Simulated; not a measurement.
# Hf_Al (+1) in a 54-atom cell of AlN (F-43m), part 2 of 3

How does the lattice of AlN (F-43m) respond to Hf_Al at charge +1, and which states lie at the filling edge? The model is a cell of 54 host atoms with 1 Al taken out and 1 Hf put in.

Plane-wave PAW DFT, r2SCAN and PBEsol; relaxation and single points of a defect supercell at fixed charge in a uniform background.

So far: The structure; Relaxation, r2SCAN.

### Step 3. Levels and charges at this geometry

Level of this step: plane-wave PAW DFT, r2SCAN; single point of a charged defect supercell on the structure relaxed with r2SCAN.

The relaxed structure is kept and the sampling changed to a 2×2×2 shifted mesh. This run also reports how far each state near the gap is spread.

The sampling is now a 2×2×2 shifted mesh.

The input, qp1.point/input.yaml:

```yaml
crystal:
  checkpoint: "../qp1.relax.run"
  host: checkpoint
total_charge: 1
basis:
  ecutwfc: 500
  xc_grid: 2
hamiltonian:
  xc: r2scan
kpoints:
  mp_grid: { grid: [2, 2, 2], shift: [0.5, 0.5, 0.5] }
scf:
  occupations: { method: fermi_dirac, width: 0.01 }
  max_iter: 100
output:
  forces: true
  eigenvalues: true
  charged_corrections:
    epsilon: 4.64
    static_epsilon: 8.52
    defect_position: [0.333333, 0.666667, 0.666667]
  eigenstates: { localisation: true }
  populations: true
  band_densities: [{ bands: [v1, v1] }, { bands: [c1, c1] }]
  write_density: true
  write_potential: true
  volumetric_format: npy
  elf: true
checkpoint:
  read: "../qp1.relax.run"
  write: "../qp1.point.run"
  compress: false
  write_wavefunctions: false
  write_every: 100000
```

Started as:

```sh
> dft run input.yaml --threads 4 --pin off --max-ram 7536MiB --backend cpu --events-out ev --progress --plain --runs-dir out
```

Numbers of over 12 decimals in the logs are rounded to 6 here.

The log of the run:

```text
[...]
crystal.checkpoint: the structure is that of <dir>, a `relax` run, at its step 6: its result, under r2scan at a charge of 1 e; 54 atoms read, 0 with a starting moment; crystal.structure_sha256 for this input is
[...]
Crystal: 54 atoms, lattice volume = 563.217 Å³
Basis set: ecut = 500 eV, 14331 PW (Γ), exchange–correlation on 144×144×144 points (8 copies of the dense FFT grid, shifted against one another)
Bands: 173, of which v1, the nominal top of the filled ones, is band 119 counted from 1 (118 counted from 0)
Symmetry: 1 space group operations
[...]
k-points: 4 of 8 (time reversal used)
[...]
SCF iter   7: F=-40269.488082 eV  HF=-40269.488082 eV  |F-HF|=2.27e-8  |Δ(HF+E_count)|=   1.14e-7  Δρ=4.62e-6  dr2=7.84e-8  dr2_τ=1.10e-8  ethr=4.20e-11  ⟨swp⟩=15.0  Hψ=5255  notcnv=0
SCF 1 converged in 7 iterations: F = -40269.488082 eV  dr2 = 7.84e-8
[...]
SCF converged after 7 iterations
Free energy (F): -40269.488082 eV
[...]
Internal energy: -40269.488082 eV  (E = F + TS)
E sigma→0 (E₀):  -40269.488082 eV
Fermi energy:    9.329309 eV
[...]
--- Forces (eV/Å), atoms counted from 1 ---
  atom   1  Al     0.04085357     0.04535089     0.04407459
  atom   2  N     -0.04290229    -0.04116825    -0.04131540
  [... 15 atoms left out ...]
  atom  18  N     -0.08861299    -0.06273630    -0.06394957
  [... 2 atoms left out ...]
  atom  21  Al     0.00793786     0.02686751     0.03903434
  [... 1 atom left out ...]
  atom  23  Al     0.04917975     0.02401272     0.04752284
  [... 6 atoms left out ...]
  atom  30  N     -0.06496564    -0.08419423    -0.06698398
  atom  31  Al     0.05073027     0.05008131     0.02211022
  [... 2 atoms left out ...]
  atom  34  N     -0.06886972    -0.06923442    -0.08119172
  atom  35  Hf     0.15460950     0.15096339     0.14766684
  atom  36  N     -0.05896121    -0.05867201    -0.05776471
  [... 14 atoms left out ...]
  atom  51  Al     0.02838270     0.00503643     0.03815022
  [... 1 atom left out ...]
  atom  53  Al     0.02374991     0.04761678     0.04642153
  [... 1 atom left out ...]
  max |Σ_I F_I| component: 4.31e-2 eV/Å
--- Charged-cell corrections in eV (Makov–Payne, q = +1.000 e, ε = 4.640 of the electrons, 8.520 with the ions) ---
[...]
E_corr1          = +0.542689  (monopole, q²α_M/2εL)
  F Makov-Payne    = n/a  (the rows are of the electrons' constant alone; dft place-levels tells what screens the charge)
[...]
--- Band table (eV) ---
[...]
[... further k-points left out ...]
--- Löwdin populations: 54 sites ---
  site symbol       q [e]
     0     Al      1.8625
     1      N      6.0522
  [... 15 atoms left out ...]
    17      N      5.9339
  [... 2 atoms left out ...]
    20     Al      1.8689
  [... 1 atom left out ...]
    22     Al      1.8681
  [... 6 atoms left out ...]
    29      N      5.9338
    30     Al      1.8681
  [... 2 atoms left out ...]
    33      N      5.9337
    34     Hf     24.7729
    35      N      5.9352
  [... 14 atoms left out ...]
    50     Al      1.8689
  [... 1 atom left out ...]
    52     Al      1.8681
  [... 1 atom left out ...]
  spilling = 0.007459 (of n_electrons = 238.000000)
--- Band densities, each state counted as filled ---
  window                                       electrons  max residual (eV)  cut levels
  bands: [v1, v1]                               2.000000            5.9e-10           1
  bands: [c1, c1]                               2.000000             3.0e-4           0
```

Wall time 50 s (4 threads of Arm Neoverse V1, shared host); peak memory 2.7 GiB; 3.1 min of CPU time.

Under r2SCAN at a 2×2×2 shifted mesh the largest force component on this structure is 0.15 eV/Å, so it isn't at rest in these settings.

From eigenstates.tsv, first k-point; energies on the run's zero. The participation number counts the atoms that a state is spread over, of 54; bands count from 0.

| spin | band | energy (eV) | occupation | participation | largest share on | share |
| --- | --- | --- | --- | --- | --- | --- |
| both | 113 | 6.901 | 2.00 | 26.6 | N20 | 0.08 |
| both | 114 | 6.910 | 2.00 | 29.1 | N52 | 0.05 |
| both | 115 | 7.008 | 2.00 | 33.2 | N32 | 0.05 |
| both | 116 | 7.008 | 2.00 | 33.2 | N54 | 0.05 |
| both | 117 | 7.225 | 2.00 | 27.4 | N40 | 0.06 |
| both | 118 | 7.225 | 2.00 | 27.5 | N2 | 0.06 |
| both | 119 | 12.075 | 0.00 | 24.3 | Hf35 | 0.15 |
| both | 120 | 12.145 | 0.00 | 22.9 | Hf35 | 0.16 |
| both | 121 | 12.145 | 0.00 | 22.9 | Hf35 | 0.16 |
| both | 122 | 12.560 | 0.00 | 52.3 | Hf35 | 0.03 |
| both | 123 | 12.722 | 0.00 | 8.1 | Hf35 | 0.33 |

Under r2SCAN at the first k-point of a 2×2×2 shifted mesh, the highest filled state is spread over 27 of 54 atoms, and the lowest empty one, 4.85 eV above it, is spread over 24 of 54 atoms.

Löwdin populations of the atoms near the centre, and their excess over far atoms of the same element, which can also hold differences between inequivalent host sites (the log counts sites from 0):

| atom | distance from the centre (Å) | electrons | excess |
| --- | --- | --- | --- |
| Hf35 | 0.02 | 24.773 | - |
| N36 | 2.00 | 5.935 | -0.122 |
| N34 | 2.01 | 5.934 | -0.123 |
| N30 | 2.02 | 5.934 | -0.123 |
| N18 | 2.02 | 5.934 | -0.123 |
| Al23 | 3.13 | 1.868 | 0.008 |
| Al53 | 3.13 | 1.868 | 0.008 |
| Al31 | 3.13 | 1.868 | 0.008 |

Smooth density of the highest filled band in the ac plane at fractional y = 0.667, through the centre, with atoms of Al and Hf within 0.45 Å of it.

Ten steps, logarithmic in the rise over the least value, from '0' (0.01 × 1e-2 Å⁻³) to '9' (2.63 × 1e-2 Å⁻³), each cell a mean:
```
00123332000123331111123320
33211110011111112444211112
45431000133310013567531013
56653101134432002578863113
46765212224554212468975322
24565324422455311246876421
11234434531244320013565421
00012332334322210001244320
01000111235421100001122210
44420000233320002344210012
57653100233210013566531013
68886310134542002578864213
57998630024665212469986422
25899752003676421247997531
12578763001466531114787631
00246652001345531002456530
11123331001123321001233321
44321111122221102343211112
56653101244432102566531013
67875311346664212578753213
57998531246887421468986322
35899742125898641247997521
12578752002688751114687630
01245652001356641002356530
```
Columns run along a (9.3 Å), rows up along c (9.3 Å). Atoms in or near the plane, at fractional coordinates: Al at (0.00, 0.01), Al at (0.00, 0.33), Al at (0.99, 0.67), Al at (0.33, 0.01), Al at (0.33, 0.33), Hf at (0.33, 0.67), Al at (0.67, 0.00), Al at (0.67, 0.33), Al at (0.67, 0.67).

Smooth density of the lowest empty band in the ac plane at fractional y = 0.667, through the centre, with atoms of Al and Hf within 0.45 Å of it.

Ten steps, logarithmic in the rise over the least value, from '0' (0.000 Å⁻³) to '9' (0.061 Å⁻³), each cell a mean:
```
02566665302344443002334442
22567776532444444212344444
42356777642445544321344455
54246777653345544321234455
54334677653344444322223455
44332577774333343322322244
22344588898443321111221112
02566788899755542001232210
03677887787777665202344432
22578898888777776412444444
32367888876677776532344444
32235788764356776531234444
33323577764234666531233333
22232356643333455421222232
01123223322444222211222111
00223331003455431002333320
00233443102455543102444432
21234444311455544212344443
32234444321244444321244444
32233444321233444321134444
32233344322222344322222344
32122233322322233222221233
11122211011222111111221111
01344442001233320001233210
```
Columns run along a (9.3 Å), rows up along c (9.3 Å). Atoms in or near the plane, at fractional coordinates: Al at (0.00, 0.01), Al at (0.00, 0.33), Al at (0.99, 0.67), Al at (0.33, 0.01), Al at (0.33, 0.33), Hf at (0.33, 0.67), Al at (0.67, 0.00), Al at (0.67, 0.33), Al at (0.67, 0.67).

Valence density in the ac plane at fractional y = 0.667, through the centre, with atoms of Al and Hf within 0.45 Å of it. It is the smooth field of the valence electrons, not physical close to the nuclei.

Ten steps, logarithmic in the rise over the least value, from '0' (0 e/Å³) to '9' (28 e/Å³), each cell a mean:
```
00000000000000000000000000
00000000000000000000000000
11110000011110000111100000
12221000112221000122210000
12332111112332100123321000
12332245532332100123332100
01222258874222110012222100
00111158997311100001111100
00000026998410000000000000
00000003576410000000000000
11110000233210000111100000
12221000112210000122210000
12332100012321100123321000
12333210012332100123332100
01222210001222210012222100
00111110000111110001111100
00000000000000000000000000
00000000000000000000000000
11110000111100000111100000
12221000122211000122210000
12332100123332100123321000
12333210012332100123332100
01222210001222210012222100
00111110000111100001111100
```
Columns run along a (9.3 Å), rows up along c (9.3 Å). Atoms in or near the plane, at fractional coordinates: Al at (0.00, 0.01), Al at (0.00, 0.33), Al at (0.99, 0.67), Al at (0.33, 0.01), Al at (0.33, 0.33), Hf at (0.33, 0.67), Al at (0.67, 0.00), Al at (0.67, 0.33), Al at (0.67, 0.67).

### Step 4. Levels and charges at this geometry, PBEsol

PBEsol on the same structure is run to see how far the result rests on the functional, though not on the errors that semilocal functionals share. This run also reports how far each state near the gap is spread.

qp1.pbesol/input.yaml, as its differences from qp1.point/input.yaml of step 3:

```diff
@@ -5,6 +5,6 @@
 basis:
-  ecutwfc: 500
+  ecutwfc: 420
   xc_grid: 2
 hamiltonian:
-  xc: r2scan
+  xc: pbesol
 kpoints:
@@ -27,6 +27,4 @@
   volumetric_format: npy
-  elf: true
 checkpoint:
-  read: "../qp1.relax.run"
-  write: "../qp1.point.run"
+  write: "../qp1.pbesol.run"
   compress: false
```

The log of the run:

```text
[...]
Crystal: 54 atoms, lattice volume = 563.217 Å³
Basis set: ecut = 420 eV, 10969 PW (Γ), exchange–correlation on 128×128×128 points (8 copies of the dense FFT grid, shifted against one another)
Bands: 173, of which v1, the nominal top of the filled ones, is band 119 counted from 1 (118 counted from 0)
Symmetry: 1 space group operations
[...]
k-points: 4 of 8 (time reversal used)
[...]
SCF iter   1: F=—  HF=-39542.396848 eV  |F-HF|=—  |Δ(HF+E_count)|=         —  Δρ=9.23e-3  dr2=8.52e-1  ethr=1.77e-3  ⟨swp⟩=6.0  Hψ=3084  notcnv=0  defer=100
[...]
SCF iter   9: F=-39542.167816 eV  HF=-39542.167816 eV  |F-HF|=5.22e-8  |Δ(HF+E_count)|=   2.61e-8  Δρ=3.46e-6  dr2=6.52e-8  ethr=4.20e-11  ⟨swp⟩=20.2  Hψ=5631  notcnv=0
SCF 1 converged in 9 iterations: F = -39542.167816 eV  dr2 = 6.52e-8
[...]
SCF converged after 9 iterations
Free energy (F): -39542.167816 eV
[...]
max |Σ_I F_I| component: 1.77e-5 eV/Å
[...]
E_corr1          = +0.542689  (monopole, q²α_M/2εL)
[...]
--- Band table (eV) ---
[...]
[... further k-points left out ...]
--- Löwdin populations: 54 sites ---
  site symbol       q [e]
     0     Al      1.9365
     1      N      5.9830
  [... 15 atoms left out ...]
    17      N      5.8635
  [... 2 atoms left out ...]
    20     Al      1.9423
  [... 1 atom left out ...]
    22     Al      1.9415
  [... 6 atoms left out ...]
    29      N      5.8634
    30     Al      1.9415
  [... 2 atoms left out ...]
    33      N      5.8633
    34     Hf     24.8732
    35      N      5.8648
  [... 14 atoms left out ...]
    50     Al      1.9423
  [... 1 atom left out ...]
    52     Al      1.9415
  [... 1 atom left out ...]
  spilling = 0.006868 (of n_electrons = 238.000000)
--- Band densities, each state counted as filled ---
  window                                       electrons  max residual (eV)  cut levels
  bands: [v1, v1]                               2.000000             3.3e-9           1
  bands: [c1, c1]                               2.000000             1.7e-4           0
[key lines of the parts left out:]
Fermi energy:    9.145461 eV
```

The job ended after 32 s (4 threads; peak memory 2 GiB).

Under PBEsol at a 2×2×2 shifted mesh the largest force component on this structure is 0.15 eV/Å, so it isn't at rest in these settings.

Under PBEsol at the first k-point of a 2×2×2 shifted mesh, the highest filled state is spread over 27 of 54 atoms, and the lowest empty one, 4.17 eV above it, is spread over 29 of 54 atoms.

Smooth density of the highest filled band in the ac plane at fractional y = 0.667, through the centre, with atoms of Al and Hf within 0.45 Å of it.

Ten steps, logarithmic in the rise over the least value, from '0' (0.01 × 1e-2 Å⁻³) to '9' (2.65 × 1e-2 Å⁻³), each cell a mean:
```
00123332000123331111123320
33211110011111112444211112
45431000123310013566531013
56653101234532002578853113
46765212224554211468975322
24565324432455311246876421
11234434532244320013565421
00012332334322210001244320
11100111235421100101122210
44420000233320002344210012
57653100233210013566531013
68886310134542002578864213
57998630024665212469986422
25899752003676421247997531
12578763001466531114787631
00246652001345531002456530
11123331001123321001233321
44321111122221102343211112
56653101244432002566531013
67875311246664212578753113
57998531246886421468985322
35899742125898641247987521
12578752002578751114677630
01245652001356641001355530
```
Columns run along a (9.3 Å), rows up along c (9.3 Å). Atoms in or near the plane, at fractional coordinates: Al at (0.00, 0.01), Al at (0.00, 0.33), Al at (0.99, 0.67), Al at (0.33, 0.01), Al at (0.33, 0.33), Hf at (0.33, 0.67), Al at (0.67, 0.00), Al at (0.67, 0.33), Al at (0.67, 0.67).

(Part 2 of 3 ends here.)

[Logs are printed without paths, hosts, clocks, repeated set-up lines and the standing remarks that a program may print on its own settings, such as how far it seeks lower states.]

[Hosts, paths, dates, database ids (printed as entryN), source tags and the programs' standing remarks are cut or masked in the printed files.]

[A defect's name tells the site on which it was built; relaxed atoms can leave that site.]

[For some hosts the program warned that the k-mesh of the response run may be too coarse for force constants and the static dielectric constant; such warnings are not shown here.]
